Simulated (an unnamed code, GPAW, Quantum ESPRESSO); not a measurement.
**Monolayer T-CoS2: surface electronic structure**

How far below the vacuum do the levels of monolayer T-CoS2 lie, and where along the normal do they sit?

Calculated with the unnamed code, Quantum ESPRESSO 7.5 and GPAW 26.7.0; DFT, LDA, plane-wave PAW, default files, scalar-relativistic, in the first sound run; inputs show where later runs differ.

**1. The starting structure**

It takes space group R-3m (No. 166, trigonal). Conventional cell: a = 3.210 Å, b = 3.210 Å, c = 21.300 Å, α = 90.00°, β = 90.00°, γ = 120.00°. Co has 6 S at 2.25 Å nearest. S has 3 Co at 2.25 Å nearest. Farther neighbours and most contacts between anions are not listed.

**2. The crystal that the slab is cut from**

The crystal itself, as given and without relaxation, is the reference for what the surface changes.

input.yaml reads:

```yaml
crystal:
  lattice:
    - [1.6048630541, 0.9265681163, 7.1001255987]
    - [-1.6048630541, 0.9265681163, 7.1001255987]
    - [0.0, -1.8531362326, 7.1001255987]
  atoms:
    - { symbol: Co, position: [0.0, 0.0, 0.0], spin: 2.0 }
    - { symbol: S, position: [0.392927, 0.392927, 0.392927] }
    - { symbol: S, position: [0.607073, 0.607073, 0.607073] }
magnetization:
  spin_polarized: true
kpoints:
  mp_grid: { grid: [14, 14, 14] }
scf:
  occupations: { method: fermi_dirac, width: 0.05 }
  n_extra_bands: 12
hamiltonian:
  xc: lda
  pseudopotentials: { kind: paw }
output:
  forces: true
  stress: true
  efg: { contact_densities: true }
  dos:
    projected: true
    de: 0.05
    e_range: [-30, 12]
    nscf_kmesh: { grid: [20, 20, 20] }
```

Command:

```
$ dft run input.yaml --threads 4 --pin off --max-ram 12288MiB --backend cpu --events-out ev --progress --plain --runs-dir out
```

Numbers of over 12 decimals in the logs are rounded to 6 here.

The log of the run:

```text
basis.fft_grid_basis auto: the FFT boxes are laid along the combinations [[1, 0, -1], [0, 1, -1], [0, 0, 1]] of the cell's own vectors, 3.210, 3.210 and 7.338 Å long. The dense box has 24×24×50 points. Along the cell's own vectors, as sized, it would have 50×50×50, 4.34 times as many. Of the 12 symmetry operations that the crystal satisfies within crystal.symmetry.tolerance (time reversal apart; of a slab, those that [...]
scf.n_extra_bands = 12 over 15 filled bands (N_el = 29.0): the run solves 27 bands
Engine: dft, x86_64-unknown-linux-gnu
Pseudopotentials: kind: paw
Pseudopotential: Co, paw, valence charge 17, recommended cutoff 420 eV (normal), Co.paw
Pseudopotential: S, paw, valence charge 6, recommended cutoff 420 eV (normal), S.paw
Functional definition: SPW92
  exchange = slater_x
  correlation = pw_c
Crystal: 3 atoms, lattice volume = 63.348 Å³
Basis set: ecut = 420 eV, 1259 PW (Γ), FFT grids on a1−a3, a2−a3, a3
Bands: 27, of which v1, the nominal top of the filled ones, is band 15 counted from 1 (14 counted from 0)
Symmetry: 12 space group operations
Space group: R-3m (ITA 166), of the structure as read, at distance tolerance 4.0e-5 Å
Magnetic group: BNS 166.97 (UNI 1327), of the structure as read, at distance tolerance 4.0e-5 Å
k-points: 288 of 2744
Non-local potential: Co, projectors of the file, l = 0: 3, l = 1: 2, l = 2: 3, l = 3: 1
Non-local potential: S, projectors of the file, l = 0: 2, l = 1: 2, l = 2: 2
PAW form: soft (Blöchl's): semilocal exchange-correlation on the pseudo side does not see the compensation charge
PAW frozen core: Co, regenerated for the run's functional, and the local potential with it (the file was generated under x = pbe(κ = 0.804, μ = 0.219515), c = pbe(β = 0.066725))
PAW frozen core: S, regenerated for the run's functional, and the local potential with it (the file was generated under x = pbe(κ = 0.804, μ = 0.219515), c = pbe(β = 0.066725))
PAW one-centre angular grid: Co, 590 points (default); XC on 64 Gauss nodes
PAW one-centre angular grid: S, 110 points (default); XC on 64 Gauss nodes
Initial density: superposition of atomic densities (chi_scale 0.1, normalization cell, long waves kept (reshape's long-wave potential 0.11 eV rms))
Starting moments: Σ|m| = 2 μB on 1 of 3 sites
Initial wavefunctions: pseudopotential atomic-orbital guess
Functional: x = slater, c = lda
SCF iter   1: F=—  HF=-6802.333223 eV  |F-HF|=—  |Δ(HF+E_count)|=         —  Δρ=8.89e-2 (↑8.89e-2 ↓5.56e-2)  dr2=1.66e0  dr2_m=2.69e0  M=0.871 μB ∫|m|=0.885 μB  β_m=0.30  ethr=3.10e-3  ⟨swp⟩=6.0  Hψ=80394  notcnv=0  defer=547
Mixer restart at iter 1: flushing history
preconditioner: auto → none  [metal: Δε(μ)=0.007 eV  Ē_g=13.430 eV  σ=0.050 eV  W_gap=0.03  n_scr=16 (ndim 8)  ℏωp=21.4 eV  f_vac=0.225  D(μ)=3.36/eV (n_scr^D=36)  sad-step TF]
SCF iter   2: F=—  HF=-6802.044039 eV  |F-HF|=—  |Δ(HF+E_count)|=   2.89e-1  Δρ=6.72e-2 (↑5.44e-2 ↓6.72e-2)  dr2=1.83e0  dr2_m=1.98e0  M=0.658 μB ∫|m|=0.670 μB  β_m=0.65  ethr=3.10e-3  ⟨swp⟩=2.0  Hψ=23458  notcnv=0  defer=2276
SCF iter   3: F=—  HF=-6803.474881 eV  |F-HF|=—  |Δ(HF+E_count)|=    1.43e0  Δρ=5.17e-2 (↑5.17e-2 ↓2.72e-2)  dr2=4.83e0  dr2_m=9.52e-2  M=0.890 μB ∫|m|=0.903 μB  β_m=0.56  ethr=3.10e-3  ⟨swp⟩=4.0  Hψ=30974  notcnv=0  defer=2956
SCF iter   4: F=—  HF=-6802.819837 eV  |F-HF|=—  |Δ(HF+E_count)|=   6.55e-1  Δρ=1.89e-2 (↑1.89e-2 ↓7.04e-3)  dr2=2.09e-1  dr2_m=8.12e-2  M=0.428 μB ∫|m|=0.435 μB  β_m=0.50  ethr=3.10e-3  ⟨swp⟩=2.8  Hψ=26577  notcnv=0  defer=2700
SCF iter   5: F=—  HF=-6802.748151 eV  |F-HF|=—  |Δ(HF+E_count)|=   7.17e-2  Δρ=8.54e-3 (↑5.41e-3 ↓8.54e-3)  dr2=6.95e-3  dr2_m=2.57e-2  M=0.273 μB ∫|m|=0.278 μB  β_m=0.75  ethr=7.21e-4  ⟨swp⟩=2.8  Hψ=26279  notcnv=0  defer=2768
SCF iter   6: F=—  HF=-6802.730359 eV  |F-HF|=—  |Δ(HF+E_count)|=   1.78e-2  Δρ=8.54e-3 (↑5.76e-3 ↓8.54e-3)  dr2=1.02e-1  dr2_m=1.38e-3  M=-0.031 μB ∫|m|=0.042 μB  β_m=0.75  ethr=2.40e-5  ⟨swp⟩=2.3  Hψ=29539  notcnv=0  defer=2889
SCF iter   7: F=—  HF=-6802.742026 eV  |F-HF|=—  |Δ(HF+E_count)|=   1.17e-2  Δρ=3.67e-3 (↑1.28e-3 ↓3.67e-3)  dr2=1.58e-2  dr2_m=8.76e-4  M=-0.097 μB ∫|m|=0.098 μB  β_m=0.88  ethr=2.40e-5  ⟨swp⟩=2.1  Hψ=30072  notcnv=0  defer=2877
SCF iter   8: F=—  HF=-6802.746823 eV  |F-HF|=—  |Δ(HF+E_count)|=   4.80e-3  Δρ=1.88e-3 (↑6.07e-4 ↓1.88e-3)  dr2=2.99e-3  dr2_m=2.50e-4  M=-0.089 μB ∫|m|=0.090 μB  β_m=0.81  ethr=2.40e-5  ⟨swp⟩=2.2  Hψ=23237  notcnv=0  defer=2805
SCF iter   9: F=—  HF=-6802.746768 eV  |F-HF|=—  |Δ(HF+E_count)|=   5.43e-5  Δρ=9.51e-4 (↑9.51e-4 ↓7.78e-4)  dr2=1.50e-5  dr2_m=4.33e-4  M=-0.066 μB ∫|m|=0.066 μB  β_m=0.91  ethr=1.03e-5  ⟨swp⟩=2.2  Hψ=19548  notcnv=0  defer=2783
SCF iter  10: F=—  HF=-6802.746768 eV  |F-HF|=—  |Δ(HF+E_count)|=   1.08e-7  Δρ=3.89e-4 (↑3.89e-4 ↓3.01e-4)  dr2=3.11e-6  dr2_m=6.82e-5  M=-0.025 μB ∫|m|=0.026 μB  β_m=0.92  ethr=5.17e-8  ⟨swp⟩=2.4  Hψ=24588  notcnv=0  defer=2760
SCF iter  11: F=—  HF=-6802.746767 eV  |F-HF|=—  |Δ(HF+E_count)|=   1.51e-6  Δρ=2.43e-4 (↑2.43e-4 ↓1.69e-4)  dr2=2.74e-6  dr2_m=2.45e-5  M=0.017 μB ∫|m|=0.017 μB  β_m=0.89  ethr=1.07e-8  ⟨swp⟩=3.1  Hψ=28047  notcnv=0  defer=2737
SCF iter  12: F=—  HF=-6802.746767 eV  |F-HF|=—  |Δ(HF+E_count)|=   1.94e-7  Δρ=9.46e-5 (↑9.46e-5 ↓6.89e-5)  dr2=3.38e-7  dr2_m=3.88e-6  M=0.007 μB ∫|m|=0.007 μB  β_m=0.94  ethr=9.46e-9  ⟨swp⟩=2.1  Hψ=23339  notcnv=0  defer=2739
SCF iter  13: F=—  HF=-6802.746767 eV  |F-HF|=—  |Δ(HF+E_count)|=   6.32e-9  Δρ=1.95e-5 (↑1.32e-5 ↓1.95e-5)  dr2=2.39e-8  dr2_m=1.53e-7  M=0.001 μB ∫|m|=0.001 μB  β_m=0.77  ethr=1.17e-9  ⟨swp⟩=2.4  Hψ=24074  notcnv=0  defer=2743
SCF iter  14: F=—  HF=-6802.746767 eV  |F-HF|=—  |Δ(HF+E_count)|=   6.87e-9  Δρ=5.79e-6 (↑5.79e-6 ↓2.18e-6)  dr2=3.15e-8  dr2_m=2.64e-9  M=0.000 μB ∫|m|=0.000 μB  β_m=0.64  ethr=8.26e-11  ⟨swp⟩=2.4  Hψ=22763  notcnv=0  defer=2743
SCF iter  15: F=—  HF=-6802.746767 eV  |F-HF|=—  |Δ(HF+E_count)|=   2.63e-9  Δρ=1.51e-6 (↑1.51e-6 ↓4.58e-7)  dr2=2.15e-9  dr2_m=2.59e-10  M=0.000 μB ∫|m|=0.000 μB  β_m=0.67  ethr=8.26e-11  ⟨swp⟩=1.7  Hψ=18374  notcnv=0  defer=2743
SCF iter  16: F=—  HF=-6802.746767 eV  |F-HF|=—  |Δ(HF+E_count)|=  3.00e-10  Δρ=6.22e-7 (↑1.74e-7 ↓6.22e-7)  dr2=4.05e-10  dr2_m=4.03e-11  M=0.000 μB ∫|m|=0.000 μB  β_m=0.56  ethr=7.41e-12  ⟨swp⟩=8.8  Hψ=70390  notcnv=0
SCF iter  17: F=—  HF=-6802.746767 eV  |F-HF|=—  |Δ(HF+E_count)|=  6.73e-11  Δρ=3.11e-7 (↑1.33e-7 ↓3.11e-7)  dr2=1.48e-11  dr2_m=2.73e-11  M=0.000 μB ∫|m|=0.000 μB  β_m=0.78  ethr=1.40e-12  ⟨swp⟩=2.0  Hψ=26257  notcnv=0
SCF iter  18: F=-6802.746767 eV  HF=-6802.746767 eV  |F-HF|=1.82e-12  |Δ(HF+E_count)|=  9.09e-12  Δρ=9.99e-8 (↑2.73e-8 ↓9.99e-8)  dr2=4.03e-12  dr2_m=2.07e-12  M=0.000 μB ∫|m|=0.000 μB  ethr=1.00e-12  ⟨swp⟩=1.0  Hψ=33430  notcnv=0
SCF 1 converged in 18 iterations: F = -6802.746767 eV  dr2 = 4.03e-12
  greatest PAW one-centre occupation: 1.001 electrons in one spin orbital (limit 2), on the Co atom at site 0 (counted from 0), in its partial waves of l = 1
WARN: the starting moments were not kept: the SCF closed with an absolute magnetisation of 2.9e-5 μB, where they sum to 2 μB in size (1 site). That is at most 0.1 of that sum. Measured as dr2_m measures the in/out step, that magnetisation stands 1.2e-9 eV from none, at or under the dr2_threshold of 1.0e-7 eV: it is no larger than a step whose dr2_m would equal this threshold. The system may hold no moment; this SCF s [...]
NSCF: frozen V_eff on 781 k-points
SCF converged after 18 iterations
Magnetization: 0.0000 μB (14.5000 up, 14.5000 down)
Absolute magnetization: 0.0000 μB (∫|ρ↑−ρ↓|, with the PAW one-centre terms)
Spin contamination: 0.0000 ħ² per cell (⟨S²⟩ above its minimum at these occupations)
Per-site moments (μB) at R_I (Å): [(2.1912509766114472e-5, 0.926557), (2.028656393459202e-6, 0.926557), (2.0286563934471955e-6, 0.926557)]
Free energy (F): -6802.746767 eV
Harris-Foulkes:  -6802.746767 eV  (|F-HF|=1.82e-12)
Internal energy: -6802.717842 eV  (E = F + TS)
E sigma→0 (E₀):  -6802.732305 eV
Entropy (-TS):   -0.028924 eV (-9.641 meV/atom)
Fermi energy:    5.232260 eV
--- Per-component energies (eV) ---
  E_band       = -478.851955
  E_kinetic    = 667.052271
  E_local      = -6797.947731  (includes V_loc(G=0)·N_el)
  E_nonlocal   = 518.255262
  E_hartree    = 3005.563629
  E_xc         = -349.218207
  E_vxc        = -378.930723  (∫ρ·V_xc dr)
  E_paw        = -2588.970878  (= ΣΔE_a)
  E_vpaw       = -498.408156  (= ΣTr[D̂ρ^β])
  E_aug_tail   = 0.000047  (compensation charges beyond the density's cutoff)
  E_ewald      = -1258.176882
  E_core_change = 0.724646  (= ΣΔE_core)
  E_smearing   = -0.028924  (= −TS)
  E_closure    = -0.000000  (closes the sum)
  Σ components = -6802.746767   (vs F -6802.746767, Δ=0.00e0)
--- Forces (eV/Å), atoms counted from 1 ---
  atom   1  Co    -0.00000000     0.00000000    -0.00000000
  atom   2  S      0.00000000     0.00000000    -0.78064431
  atom   3  S     -0.00000000    -0.00000000     0.78064431
  max |Σ_I F_I| component: 2.22e-16 eV/Å
--- Stress (GPa, compression-positive) ---
       -6.537191       0.000000       0.000000
        0.000000      -6.537191       0.000000
        0.000000       0.000000      -5.712559
  P = ⅓ Tr σ = -6.2623 GPa (-62.623 kbar)
--- PAW observables at the nuclei: V_zz in 10²¹ V/m², potentials from the cell's mean, atoms counted from 1 ---
  atom   1  Co V_zz =    +0.177567   η = 0.0000   by run symmetry: allowed
            electrostatic potential = -3379.724310 V   contact ρ = 114054.153743 e/Å³   contact ρ_s (e/Å³): all electrons -0.000021, valence +0.000035
  atom   2  S  V_zz =    -8.097850   η = 0.0000   by run symmetry: allowed
            electrostatic potential = -1630.710613 V   contact ρ = 19609.778776 e/Å³   contact ρ_s (e/Å³): all electrons +0.000004, valence +0.000006
  atom   3  S  V_zz =    -8.097850   η = 0.0000   by run symmetry: allowed
            electrostatic potential = -1630.710613 V   contact ρ = 19609.778776 e/Å³   contact ρ_s (e/Å³): all electrons +0.000004, valence +0.000006
--- Band table (eV; the first three rows and the last of 576) ---
  k-point 0 ↑: bands = [... 11 lower, 4.3383, 4.5360, 5.6975, 5.6975, 7.9457, 7.9457, 10.6666, 12.0759, ... 8 higher]
  k-point 1 ↑: bands = [... 11 lower, 4.4385, 4.4721, 5.5357, 5.6986, 7.6233, 7.8676, 10.7984, 12.4487, ... 8 higher]
  k-point 2 ↑: bands = [... 11 lower, 4.2608, 4.6802, 5.3113, 5.6521, 6.9842, 7.7029, 11.0999, 12.9449, ... 8 higher]
  k-point 287 ↓: bands = [... 11 lower, 3.7880, 4.7013, 5.7038, 5.7038, 7.9368, 7.9368, 11.2956, 12.4528, ... 8 higher]
```

The job ended after 35 s (4 threads of Intel Xeon Platinum 8375C at 2.90GHz (Ice Lake), shared host; peak memory 1.3 GiB; 2 min of CPU time).

This step gave:

| Item | Value |
| --- | --- |
| free energy | -6802.7468 eV |
| energy at zero smearing | -6802.7323 eV |
| smearing term TS | 0.02892 eV |
| Fermi energy | 5.232 eV |
| symmetry operations | 12 |
| pressure | -6.262 GPa |
| zero of energy | Fermi level |
| share of occupied states in no projected shell | 0.0115 of the occupied states in the window |
| DOS at the Fermi level | 3.611 states/eV/cell |

The DOS has structure finer than the step of the table below, so its rows give means over 1 eV, whole bins alone (the curve runs from -16.2 to 11.9 eV). Peaks (eV: height): total -12.1: 6.78, -5.0: 5.53, -3.5: 8.82, -1.0: 7.59; S 3p -5.0: 4.31, -3.4: 4.53, -2.1: 2.51, 2.0: 2.90; Co 3d -3.5: 4.70, -1.0: 5.65, -0.7: 3.61, -0.3: 3.76; S 3s -12.1: 6.08; Co 4s -14.6: 0.198, 5.9: 0.241, 6.8: 0.240, 7.6: 0.240.

* holds the states left over by the projection beside any projected weight of its own. Table of DOS by E, zero at the Fermi level; means over each step; values in states/eV/cell:

```csv
E (eV),total,S 3p,Co 3d,S 3s,Co 4s,Co 4p*
-15,0.103,0.00354,1.0e-4,0.0585,0.0404,3.7e-5
-14,0.561,0.0334,0.00145,0.360,0.165,1.0e-3
-13,1.11,0.0603,0.0163,0.926,0.102,0.00330
-12,2.22,0.0436,0.139,2.01,0.0229,0.00421
-11,0,0,0,0,0,0
-10,0,0,0,0,0,0
-9,0,0,0,0,0,0
-8,0,0,0,0,0,0
-7,0,0,0,0,0,0
-6,0.756,0.531,0.107,0.0218,0.0867,0.00968
-5,2.55,1.86,0.478,0.0958,0.0699,0.0457
-4,2.63,1.42,1.07,0.0563,0.0408,0.0413
-3,2.80,1.49,1.17,0.0770,0.0221,0.0454
-2,2.38,1.37,0.914,0.0461,0.0110,0.0464
-1,3.78,1.13,2.52,0.0494,0.0328,0.0543
0,3.07,1.21,1.81,0.00708,0.0127,0.0352
1,1.06,0.530,0.463,0.0261,0.00222,0.0364
2,2.85,1.62,1.11,0.0612,0.00792,0.0584
3,0.115,0.0780,0.0360,1.4e-4,6.6e-6,0.00120
4,0,0,0,0,0,0
5,0.0202,0.00216,3.0e-4,7.7e-4,0.00548,0.0115
6,1.25,0.0858,0.0143,0.0259,0.194,0.934
7,1.55,0.0938,0.0186,0.0151,0.190,1.24
8,2.02,0.0932,0.0188,0.0202,0.175,1.71
9,2.67,0.0638,0.0237,0.0258,0.107,2.45
10,2.80,0.0640,0.0169,0.0299,0.124,2.56
11,2.34,0.0426,0.0113,0.0189,0.0881,2.18
```

This run's widths, added to any smearing of the DOS itself: Gaussian 0.45 eV, Lorentzian 0.05 eV plus 0.08 an eV of depth. Table of intensity by binding energy, zero at the Fermi level; values in % of the maximum within 13 eV:

```csv
binding energy (eV),21.2 eV,150 eV,250 eV,1486.7 eV,5414.7 eV
-1,1.61,1.28,1.30,1.56,0.668
0,51.4,48.3,48.4,48.2,12.3
1,94.1,93.9,94.0,94.8,27.2
2,68.4,38.9,39.7,49.1,17.7
3,59.8,36.7,37.4,46.2,18.0
4,57.4,32.8,33.5,42.2,16.5
5,64.3,24.0,25.1,40.5,20.4
6,20.7,7.40,7.82,14.0,8.88
7,3.57,1.56,1.66,3.39,2.64
8,1.40,0.814,0.885,2.49,2.52
9,0.800,0.697,0.790,3.11,3.68
10,0.527,0.912,1.08,5.49,6.98
11,0.377,2.17,2.64,15.4,20.1
12,-,8.96,11.1,67.2,88.7
13,-,5.88,7.42,48.6,65.2
14,-,2.61,3.33,22.8,31.4
15,-,1.08,1.38,9.28,12.8
16,-,0.463,0.576,3.58,4.84
```

The spectra weight each projected shell by its atomic cross section (Dirac–Hartree–Slater) and angular factor, for unpolarised light with the analyser at 60° from the beam. Broadening, on top of any smearing of the DOS itself: a Gaussian of 0.45 eV and a Lorentzian of 0.05 eV plus 0.08 times the binding energy (full widths), Fermi edge at 300 K. Curves are cut 10 eV under the photon energy, above any shell that the free atom's threshold puts out of reach, or at the lower edge of the window: 11.1 eV at 21.2 eV, 16.2 eV at 150 eV, 16.2 eV at 250 eV, 16.2 eV at 1486.7 eV and 16.2 eV at 5414.7 eV. Dipole terms alone, which is rough above 3 keV; no background, satellites or final-state effects.

How the area divides among the shells (%):

```csv
shell,21.2 eV,150 eV,250 eV,1486.7 eV,5414.7 eV
Co 4s,0.1,0.2,0.3,2.1,5.9
Co 3d,34.4,78.6,75.3,39.3,10.6
S 3s,0.0,6.2,8.0,37.0,70.9
S 3p,65.4,15.0,16.3,21.3,12.4
```

Cross sections used, in Mb an electron:

```csv
shell,21.2 eV,150 eV,250 eV,1486.7 eV,5414.7 eV
Co 4s,0.043,0.015,0.0072,3.4e-4,2.2e-5
Co 3d,0.70,0.42,0.14,5.2e-4,3.3e-6
S 3s,-,0.067,0.029,9.8e-4,4.3e-5
S 3p,1.1,0.071,0.026,2.5e-4,3.5e-6
```

The starting moments died away, so the state found is non-magnetic. At the Fermi level the DOS is 3.61 states/eV a cell, and on the broadened curves Co 3d holds 55 % of the total there.

[end of part 1 of 8]

[Logs are printed without paths, hosts, clocks, repeated set-up lines and the standing remarks that a program may print on its own settings, such as how far it seeks lower states.]

[Hosts, paths, dates, database ids (printed as entryN), source tags and the programs' standing remarks are cut or masked in the printed files.]

[Maps of the electrostatic potential energy from the unnamed code leave out the sawtooth potential of an applied field or a dipole correction, so their vacuum need not be flat; work functions include it.]
